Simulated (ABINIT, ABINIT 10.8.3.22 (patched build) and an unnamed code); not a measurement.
# Excitons of AlN (F-43m): kernels and approximations

Aim: follow the lowest exciton of AlN (F-43m) as the mesh is refined.

Main program and level: ABINIT 10.8.3.22 (patched build) and the unnamed code; PBE and many-body steps on it, plane waves.

## (1) Starting point

It takes space group F-43m (No. 216, cubic). The conventional cell has a = 4.368 Å, b = 4.368 Å, c = 4.368 Å, α = 90.00°, β = 90.00°, γ = 90.00°. Al has 4 N at 1.89 Å nearest. Nearest to N lie 4 Al at 1.89 Å. Farther neighbours and most contacts between anions are not listed.

The cell and positions are those that the Materials Project relaxed with its own functionals (PBE, PBE+U or r2SCAN), kept fixed. This is not the form that AlN usually takes at ambient conditions.

## (2) Empty states on the mesh, 6×6×6 mesh, 26 bands

This step: ABINIT 10.8.3.22 (patched build); DFT, PBE, plane waves, norm-conserving pseudopotentials.

The sums over transitions need many empty states on a uniform mesh; this step solves for them.

The input, run.abi:

```
acell 3*1.0 Angstrom
rprim 
  -0.000000000000 2.183993559600 2.183993559600
  2.183993559600 -0.000000000000 2.183993559600
  2.183993559600 2.183993559600 -0.000000000000
ntypat 2
znucl 13 7
natom 2
typat 1 2
xred 
  0.000000000000 0.000000000000 0.000000000000
  0.750000000000 0.750000000000 0.750000000000
pp_dirpath "pseudos"
pseudos "Al.upf, N.upf"
ecut 36
ngkpt 6 6 6
nshiftk 1
shiftk 0 0 0
kptopt 1
chksymbreak 0
iscf -2
irdden 1
istwfk *1
nband 26
nbdbuf 4
tolwfr 1e-09
nstep 60
prtvol 0
indata_prefix "in"
outdata_prefix "out"
tmpdata_prefix "tmp"
```

Started as:

```sh
$ abinit run.abi > log
```

Numbers of over 12 decimals in the logs are rounded to 6 here.

Log:

```text
.Version 10.8.3.22 of ABINIT. v10.8.2 released Aug 2026.

 Symmetries : space group F-4 3 m (#216); Bravais cF (face-center cubic)
[... echo of the input left out ...]
== DATASET  1 ==================================================================
-   mpi_nproc: 1, omp_nthreads: -1 (-1 if OMP is not activated)

--- !DatasetInfo
iteration_state: {dtset: 1, }
dimensions: {natom: 2, nkpt: 16, mband: 26, nsppol: 1, nspinor: 1, nspden: 1, mpw: 1464, }
cutoff_energies: {ecut:  36.0, pawecutdg:  -1.0, }
[...]
0.84170    0.84170    0.89101    0.89101    0.89101    0.96680    1.14704    1.45884
   1.45884    1.45884    1.83537    1.83537    1.83537    1.89660    1.89660    2.04268
   2.04268    2.04268
 prteigrs : prtvol=0 or 1, do not print more k-points.

== END DATASET(S) ==============================================================
================================================================================

 -outvars: echo values of variables after computation  --------
            nband          26
             nkpt          16
          spgroup         216
 [... the other variables as echoed above ...]

 Calculation completed.
```

It took 8.6 s on 1 MPI rank of Arm Neoverse V1, shared host; peak memory 0.06 GiB.

Numbers from this step:

```
gap                                                           : 3.325 eV
k of the valence top                                          : 0, 0, 0
k of the conduction bottom                                    : 0.5, 0.5, 0
least direct gap                                              : 4.192 eV
k points computed                                             : 16
lowest point of the top converged band, above the valence top : 41.49 eV
```

On this mesh the gap is 3.325 eV.

The density comes from a self-consistent run that is not shown.

## (3) Screening, 6×6×6 mesh, 22 bands, screening to 119.7 eV

The RPA dielectric matrix is built and inverted for each q.

This step: RPA screening on PBE, plane waves, norm-conserving pseudopotentials.

Changes to run.abi since step 2:

```diff
@@ -20,10 +20,11 @@
 chksymbreak 0
-iscf -2
-irdden 1
 istwfk *1
-nband 26
-nbdbuf 4
-tolwfr 1e-09
-nstep 60
-prtvol 0
+occopt 1
+irdwfk 1
+optdriver 3
+nband 22
+ecuteps 4.4
+inclvkb 2
+awtr 1
+symchi 1
 indata_prefix "in"
```

Started as:

```sh
$ abinit run.abi > log
```

Log:

```text
.Version 10.8.3.22 of ABINIT. v10.8.2 released Aug 2026.

 Symmetries : space group F-4 3 m (#216); Bravais cF (face-center cubic)
[... echo of the input left out ...]
== DATASET  1 ==================================================================
-   mpi_nproc: 1, omp_nthreads: -1 (-1 if OMP is not activated)

--- !DatasetInfo
iteration_state: {dtset: 1, }
dimensions: {natom: 2, nkpt: 16, mband: 22, nsppol: 1, nspinor: 1, nspden: 1, mpw: 1464, }
cutoff_energies: {ecut:  36.0, pawecutdg:  -1.0, }
[...]
--------------------------------------------------------------------------------
[... chi0 elements left out ...]
 For q-point:  0.000010 0.000020 0.000030
  dielectric constant =   4.3695
  dielectric constant without local fields =   4.7853

  Average fulfillment of the sum rule on Im[epsilon] for q-point    1 :     42.67  [%]
[... wings left out ...]
  q-point number  2        q = ( 0.166667, 0.000000, 0.000000) [r.l.u.]
--------------------------------------------------------------------------------
[... chi0 elements left out ...]
  Average fulfillment of the sum rule on Im[epsilon] for q-point    2 :     77.31  [%]

 [... 14 further q-points ...]
```

The job ended after 19 s (1 MPI rank; peak memory 0.15 GiB).

Numbers from this step:

* ε∞ with local fields, on this mesh, along the program's q direction: 4.370
* the same without local fields: 4.785
* plasma frequency: 23.01 eV
* plane waves in the screening matrix: 59

Local fields lower ε∞ by 9 %.

## (4) Self-energy, 6×6×6 mesh, 22 bands, screening to 119.7 eV

The self-energy is evaluated for the states that the input lists, and the levels follow from it, in one-shot runs by the linearised quasiparticle equation.

This step: G0W0 on PBE, plane waves, norm-conserving pseudopotentials.

Changes to run.abi since step 3:

```diff
@@ -23,8 +23,17 @@
 irdwfk 1
-optdriver 3
+optdriver 4
 nband 22
+gwcalctyp 0
+ecutsigx 36
+symsigma 1
+nkptgw 2
+kptgw 
+  0.0000000000 0.0000000000 0.0000000000
+  0.5000000000 0.5000000000 0.0000000000
+bdgw 
+  2 8
+  3 6
 ecuteps 4.4
-inclvkb 2
-awtr 1
-symchi 1
+irdscr 1
+ppmodel 1
 indata_prefix "in"
```

Started as:

```sh
$ abinit run.abi > log
```

Log:

```text
.Version 10.8.3.22 of ABINIT. v10.8.2 released Aug 2026.

 Symmetries : space group F-4 3 m (#216); Bravais cF (face-center cubic)
[... echo of the input left out ...]
== DATASET  1 ==================================================================
-   mpi_nproc: 1, omp_nthreads: -1 (-1 if OMP is not activated)

--- !DatasetInfo
iteration_state: {dtset: 1, }
dimensions: {natom: 2, nkpt: 16, mband: 22, nsppol: 1, nspinor: 1, nspden: 1, mpw: 1464, }
cutoff_energies: {ecut:  36.0, pawecutdg:  -1.0, }
[...]
Band     E0 <VxcDFT>   SigX SigC(E0)      Z dSigC/dE  Sig(E)    E-E0       E
[...]
5   8.483  -9.206  -5.016  -3.405   0.838  -0.193  -8.548   0.657   9.141
        6  13.810  -9.461  -4.383  -3.896   0.841  -0.189  -8.467   0.994  14.804

== END DATASET(S) ==============================================================
================================================================================

 -outvars: echo values of variables after computation  --------
           etotal      0.0000000000E+00
            nband          22
             nkpt          16
          spgroup         216
 [... the other variables as echoed above ...]

 Calculation completed.
```

The job ended after 3.8 s (1 MPI rank; peak memory 0.15 GiB).

This step gave:

```
G0W0 gap on the points computed              : 4.274 eV
starting gap on the mesh                     : 3.325 eV
k of the valence top                         : 0, 0, 0
k of the conduction bottom                   : 0.5, 0.5, 0
least direct G0W0 gap on the computed points : 5.424 eV
```

The gap on the mesh goes from 3.32 eV to 4.27 eV, a correction of +0.95 eV.

The gap opens by 0.949 eV; the next steps shift the empty bands rigidly by 0.949 eV. The least direct G0W0 gap is 5.424 eV, so this shift leaves the direct transitions −0.28 eV off.

## (5) Excitons

Optical absorption needs the electron-hole interaction, solved here in a basis of vertical transitions on the mesh.

This step: Bethe-Salpeter equation on PBE with a scissors shift, plane waves, norm-conserving pseudopotentials.

Changes to run.abi since step 4:

```diff
@@ -23,17 +23,17 @@
 irdwfk 1
-optdriver 4
-nband 22
-gwcalctyp 0
-ecutsigx 36
-symsigma 1
-nkptgw 2
-kptgw 
-  0.0000000000 0.0000000000 0.0000000000
-  0.5000000000 0.5000000000 0.0000000000
-bdgw 
-  2 8
-  3 6
-ecuteps 4.4
+optdriver 99
+bs_calctype 1
+mbpt_sciss 0.949 eV
+bs_loband 2
+nband 6
+bs_exchange_term 1
+bs_coulomb_term 11
+bs_coupling 0
+bs_algorithm 1
+bs_freq_mesh 0 11 0.1 eV
+zcut 0.15 eV
+ecuteps 4
+ecutwfn 18
+inclvkb 2
 irdscr 1
-ppmodel 1
 indata_prefix "in"
```

Started as:

```sh
$ abinit run.abi > log
```

Log:

```text
.Version 10.8.3.22 of ABINIT. v10.8.2 released Aug 2026.

 Symmetries : space group F-4 3 m (#216); Bravais cF (face-center cubic)
[... echo of the input left out ...]
== DATASET  1 ==================================================================
-   mpi_nproc: 1, omp_nthreads: -1 (-1 if OMP is not activated)

--- !DatasetInfo
iteration_state: {dtset: 1, }
dimensions: {natom: 2, nkpt: 16, mband: 6, nsppol: 1, nspinor: 1, nspden: 1, mpw: 531, }
cutoff_energies: {ecut:  18.0, pawecutdg:  -1.0, }
electrons: {nelect:   8.00000000E+00, charge:   0.00000000E+00, occopt:   1.00000000E+00, tsmear:   1.00000000E-02, }

 Exciton: Calculation of dielectric properties by solving the Bethe-Salpeter equation
 in frequency domain and reciprocal space on a transitions basis set.
 Based on a program developed by L. Reining, V. Olevano, F. Sottile,
 S. Albrecht, and G. Onida. Incorporated in ABINIT by M. Giantomassi.

.Using double precision arithmetic ; gwpc =  8

[... cell and pseudopotentials left out ...]
--------------------------------------------------------------------------------

 ==== K-mesh for the wavefunctions ====
 Number of points in the irreducible wedge :    16
[... list of points left out ...]
 Together with 24 symmetry operations and time-reversal symmetry
 yields   216 points in the full Brillouin Zone.

 ==== Q-mesh for the screening function ====
 Number of points in the irreducible wedge :    16
[... list of points left out ...]
 Together with 24 symmetry operations and time-reversal symmetry
 yields   216 points in the full Brillouin Zone.

 vcoul_init : cutoff-mode = AUXILIARY_FUNCTION
 q-points for optical limit:   1
     1)      0.000010    0.000020    0.000030
 setmesh: FFT mesh size selected  =    15x   15x   15
          total number of points  =         3375

 ==== Fundamental parameters for the solution of the Bethe-Salpeter equation: ====
 Algorithm: Direct diagonalization.
 Dimension of the v, W matrices,  npweps  = 59
 Cutoff for the wavefunctions,    npwwfn  = 531
 Number of k-points in the IBZ,   nkibz   = 16
 Highest empty band included,     nband   = 6
 === Spin UP ===
 Number of resonant transitions          1296
 Lowest occupied state                   2
 Highest occupied state                  4
 Lowest unoccupied state                 5
 Highest unoccupied state                6
 Minimum frequency [eV]           Emin    =   0.00
 Maximum frequency [eV]           Emax    =  11.00
 Frequency step [eV]              dE      =   0.10
 Lorentzian broadening [eV]       eta     =   0.15
 RPA L0 with KS energies and KS wavefunctions
 Scissors operator energy [eV] =          0.95
 Local fields effects (v term) included
 Excitonic effects (W term) included
 Full W_GG' included
 W is read from an external SCR file
 Resonant-only calculation (Hermitian case)

 Calculating epsilon_Macro(q-->0,w), along the following directions:
 q = (  0.758472  0.000000  0.000000) [r.l.u.]
 q = (  0.000000  0.758472  0.000000) [r.l.u.]
 q = (  0.000000  0.000000  0.758472) [r.l.u.]
 q = (  0.000000  0.656856  0.656856) [r.l.u.]
 q = (  0.656856  0.000000  0.656856) [r.l.u.]
 q = (  0.656856  0.656856  0.000000) [r.l.u.]
 Number of electrons calculated from density =    7.9955; Expected =    8.0000
 average of density, n =  0.056868
 r_s =    1.6132
 omega_plasma =   23.0032 [eV]

. Writing resonant excitonic Hamiltonian on file out_BSR; file size=   0.01 [Gb].
 Direct diagonalization of the resonant excitonic Hamiltonian, Matrix size= 1296
. Using LAPACK sequential version.
 Excitonic eigenvalues in eV up to n=   32
   4.56113   4.56230   4.56304   5.46296   5.46629   5.46658   5.47036   5.48259
   5.48426   5.97334   5.97431   5.97575   6.09288   6.09366   6.09412   6.09890
   6.09906   6.15661   6.15711   6.15762   6.16123   6.16159   6.16221   6.16456
   6.16468   6.42135   6.43762   6.43808   6.45034   6.45561   6.46625   6.52758

 First excitonic eigenvalue=    4.56 [eV]
 Last  excitonic eigenvalue=   16.21 [eV]

 GW  direct gap       5.14  0.00 [eV]
 EXC direct gap       4.56  0.00 [eV]
 EXC binding energy   0.58  0.00 [eV]

 Excitonic eigenvalues up to the GW energy gap [eV]
  1 (  4.56  0.00)
  2 (  4.56  0.00)
  3 (  4.56  0.00)

 Macroscopic dielectric function:
 omega [eV] <KS_RPA_nlf>  <GW_RPA_nlf>  <BSE>
   0.0000   4.0563   0.0000   3.7171   0.0000   4.1605   0.0000
   0.1000   4.0569   0.0017   3.7175   0.0012   4.1611   0.0019
   0.2000   4.0586   0.0035   3.7187   0.0023   4.1630   0.0038
   0.3000   4.0615   0.0052   3.7206   0.0035   4.1662   0.0058
   0.4000   4.0656   0.0070   3.7233   0.0047   4.1707   0.0077
   0.5000   4.0708   0.0088   3.7268   0.0059   4.1765   0.0097
   0.6000   4.0773   0.0106   3.7312   0.0071   4.1837   0.0117
   0.7000   4.0850   0.0125   3.7363   0.0083   4.1921   0.0138
   0.8000   4.0939   0.0144   3.7422   0.0095   4.2020   0.0159
   0.9000   4.1041   0.0163   3.7490   0.0108   4.2132   0.0180

 Writing KS-RPA macroscopic dielectric function without local fields to file: out_RPA_NLF_MDF
 Writing GW-RPA macroscopic dielectric function without local fields to file: out_GW_NLF_MDF
 Writing EXC Macroscopic dielectric function to file: out_EXC_MDF

== END DATASET(S) ==============================================================
================================================================================

 -outvars: echo values of variables after computation  --------
           etotal      0.0000000000E+00
            nband           6
             nkpt          16
          spgroup         216
 [... the other variables as echoed above ...]

 Calculation completed.
```

It took 41 s on 1 MPI rank; peak memory 0.09 GiB.

This step gave:

```yaml
direct_gap_of_the_transition_levels: 5.141 eV
transitions_in_the_window: 1296
first_strong_exciton_over_a_fiftieth_of_the_strongest_listed: 4.561 eV
lowest_state: 4.561 eV
binding_of_the_lowest_state_below_the_direct_gap: 0.5801 eV
coulomb_term_of_one_mesh_cell: 0.5669 eV
```

The binding is 1.0 times the screened Coulomb term of one mesh cell (0.57 eV), so it is not shown settled.

The lowest state lies at 4.561 eV, 0.580 eV under the direct gap.

Lines within 3 meV are set at the lowest of them, and the highest group, which the list may cut short, is left out. Lines of the exciton spectrum (strongest = 100):

```tsv
position (eV)	lines merged	oscillator strength, relative
4.561	3	30
5.463	1	0.3
5.466	2	13
5.470	1	14
5.483	2	9.0
5.973	3	100
6.093	3	0.0
```

The ε₂ has structure finer than the step of the table below, so its rows give means over 0.25 eV, whole bins alone (the curve runs from 0 to 10.9 eV). Peaks (eV: height): BSE 4.600: 3.09, 6.000: 10.9, 6.500: 11.1, 7.600: 9.61, 8.400: 6.26, 9.700: 7.54; no electron-hole interaction 7.100: 9.58, 8.400: 10.2, 9.000: 9.45, 10.300: 7.96; Kohn-Sham, no shift 6.200: 10.4, 7.500: 10.0, 8.000: 9.08, 9.400: 7.96, 10.800: 5.85.

Mean over the three Cartesian directions of q; broadening 0.15 eV; transition window only. Limits: finite bands, cutoff and mesh; exciton not shown settled in the k mesh. Table of ε₂ by photon energy; means over each step:

```tsv
photon energy (eV)	BSE	no electron-hole interaction	Kohn-Sham, no shift
0.25	0.00482	0.00291	0.00435
0.50	0.00974	0.00590	0.00881
0.75	0.0149	0.00891	0.0134
1.00	0.0203	0.0121	0.0183
1.25	0.0261	0.0154	0.0236
1.50	0.0326	0.0190	0.0294
1.75	0.0399	0.0229	0.0360
2.00	0.0482	0.0271	0.0436
2.25	0.0581	0.0319	0.0526
2.50	0.0700	0.0373	0.0637
2.75	0.0849	0.0435	0.0778
3.00	0.104	0.0509	0.0972
3.25	0.131	0.0599	0.126
3.50	0.171	0.0711	0.178
3.75	0.238	0.0858	0.306
4.00	0.383	0.106	0.838
4.25	0.870	0.138	1.35
4.50	2.44	0.198	0.685
4.75	1.78	0.362	0.753
5.00	1.13	1.04	1.78
5.25	2.13	1.22	1.86
5.50	4.13	0.640	2.23
5.75	5.21	0.875	4.49
6.00	9.13	1.99	5.71
6.25	7.12	1.74	8.49
6.50	9.69	2.68	4.26
6.75	5.20	4.62	2.52
7.00	2.94	6.60	4.71
7.25	5.03	7.88	8.29
7.50	8.97	3.59	9.31
7.75	7.30	2.63	7.05
8.00	4.72	5.57	8.35
8.25	5.42	8.76	5.51
8.50	5.23	8.90	3.06
8.75	2.78	7.04	3.50
9.00	2.63	8.37	2.96
9.25	2.65	4.62	5.83
9.50	4.14	3.09	6.00
9.75	6.36	3.40	3.95
10.00	3.88	3.20	2.98
10.25	3.03	6.50	2.32
10.50	2.59	5.36	3.01
10.75	3.17	3.78	5.14
```

## (6) Triplet (no exchange term)

Changes to run.abi since step 5:

```diff
@@ -28,3 +28,3 @@
 nband 6
-bs_exchange_term 1
+bs_exchange_term 0
 bs_coulomb_term 11
@@ -32,3 +32,3 @@
 bs_algorithm 1
-bs_freq_mesh 0 11 0.1 eV
+bs_freq_mesh 0 9 0.05 eV
 zcut 0.15 eV
```

Started as:

```sh
$ abinit run.abi > log
```

Log:

```text
.Version 10.8.3.22 of ABINIT. v10.8.2 released Aug 2026.

 Symmetries : space group F-4 3 m (#216); Bravais cF (face-center cubic)
[... echo of the input left out ...]
== DATASET  1 ==================================================================
-   mpi_nproc: 1, omp_nthreads: -1 (-1 if OMP is not activated)

--- !DatasetInfo
iteration_state: {dtset: 1, }
dimensions: {natom: 2, nkpt: 16, mband: 6, nsppol: 1, nspinor: 1, nspden: 1, mpw: 531, }
cutoff_energies: {ecut:  18.0, pawecutdg:  -1.0, }
electrons: {nelect:   8.00000000E+00, charge:   0.00000000E+00, occopt:   1.00000000E+00, tsmear:   1.00000000E-02, }

 Exciton: Calculation of dielectric properties by solving the Bethe-Salpeter equation
 in frequency domain and reciprocal space on a transitions basis set.
 Based on a program developed by L. Reining, V. Olevano, F. Sottile,
 S. Albrecht, and G. Onida. Incorporated in ABINIT by M. Giantomassi.

.Using double precision arithmetic ; gwpc =  8

[... cell and pseudopotentials left out ...]
--------------------------------------------------------------------------------

 ==== K-mesh for the wavefunctions ====
 Number of points in the irreducible wedge :    16
[... list of points left out ...]
 Together with 24 symmetry operations and time-reversal symmetry
 yields   216 points in the full Brillouin Zone.

 ==== Q-mesh for the screening function ====
 Number of points in the irreducible wedge :    16
[... list of points left out ...]
 Together with 24 symmetry operations and time-reversal symmetry
 yields   216 points in the full Brillouin Zone.

 vcoul_init : cutoff-mode = AUXILIARY_FUNCTION
 q-points for optical limit:   1
     1)      0.000010    0.000020    0.000030
 setmesh: FFT mesh size selected  =    15x   15x   15
[...]
q = (  0.656856  0.656856  0.000000) [r.l.u.]
 Number of electrons calculated from density =    7.9955; Expected =    8.0000
 average of density, n =  0.056868
 r_s =    1.6132
 omega_plasma =   23.0032 [eV]

. Writing resonant excitonic Hamiltonian on file out_BSR; file size=   0.01 [Gb].
 Direct diagonalization of the resonant excitonic Hamiltonian, Matrix size= 1296
. Using LAPACK sequential version.
 Excitonic eigenvalues in eV up to n=   32
   4.53885   4.53992   4.54073   5.45200   5.45541   5.45595   5.46160   5.47875
   5.48056   5.88664   5.88882   5.89246   6.08874   6.08889   6.09292   6.09370
   6.09428   6.15162   6.15212   6.15264   6.16097   6.16134   6.16195   6.16451
   6.16463   6.39564   6.41078   6.42143   6.42411   6.43740   6.44195   6.52744

 First excitonic eigenvalue=    4.54 [eV]
 Last  excitonic eigenvalue=   16.10 [eV]

 GW  direct gap       5.14  0.00 [eV]
 EXC direct gap       4.54  0.00 [eV]
 EXC binding energy   0.60  0.00 [eV]

 Excitonic eigenvalues up to the GW energy gap [eV]
  1 (  4.54  0.00)
  2 (  4.54  0.00)
  3 (  4.54  0.00)

 Macroscopic dielectric function:
 omega [eV] <KS_RPA_nlf>  <GW_RPA_nlf>  <BSE>
   0.0000   4.0563   0.0000   3.7171   0.0000   4.2835   0.0000
   0.0500   4.0564   0.0009   3.7172   0.0006   4.2837   0.0011
   0.1000   4.0569   0.0017   3.7175   0.0012   4.2842   0.0021
[...]
0.4000   4.0656   0.0070   3.7233   0.0047   4.2950   0.0086
   0.4500   4.0681   0.0079   3.7250   0.0053   4.2980   0.0097

 Writing KS-RPA macroscopic dielectric function without local fields to file: out_RPA_NLF_MDF
 Writing GW-RPA macroscopic dielectric function without local fields to file: out_GW_NLF_MDF
 Writing EXC Macroscopic dielectric function to file: out_EXC_MDF

== END DATASET(S) ==============================================================
================================================================================

 -outvars: echo values of variables after computation  --------
           etotal      0.0000000000E+00
            nband           6
             nkpt          16
          spgroup         216
 [... the other variables as echoed above ...]

 Calculation completed.
```

The job ended after 41 s (1 MPI rank; peak memory 0.09 GiB).

The lowest triplet lies at 4.539 eV; without spin-orbit coupling triplets are dark, so no spectrum is read.

(Part 1 of 3 ends here.)

[Paths, hosts, dates, memory and timing lines, banners, echoed tables and standing remarks are left out of the program output.]

[Logs are printed without paths, hosts, clocks, repeated set-up lines and the standing remarks that a program may print on its own settings, such as how far it seeks lower states.]

[Runs of the session that timed out or met a known fault of the program may be left out.]

[Hosts, paths, dates, database ids (printed as entryN), source tags and the programs' standing remarks are cut or masked in the printed files.]

[G0W0 gaps are taken among the corrected bands and points alone; a level outside them can change the order at an edge.]

[Where the unnamed code stands beside ABINIT at settings called matched, ABINIT's density can come from a denser mesh and the files from another edition; pairs whose starting gaps differed by over 0.03 eV were left out, so agreement reads better than it is.]
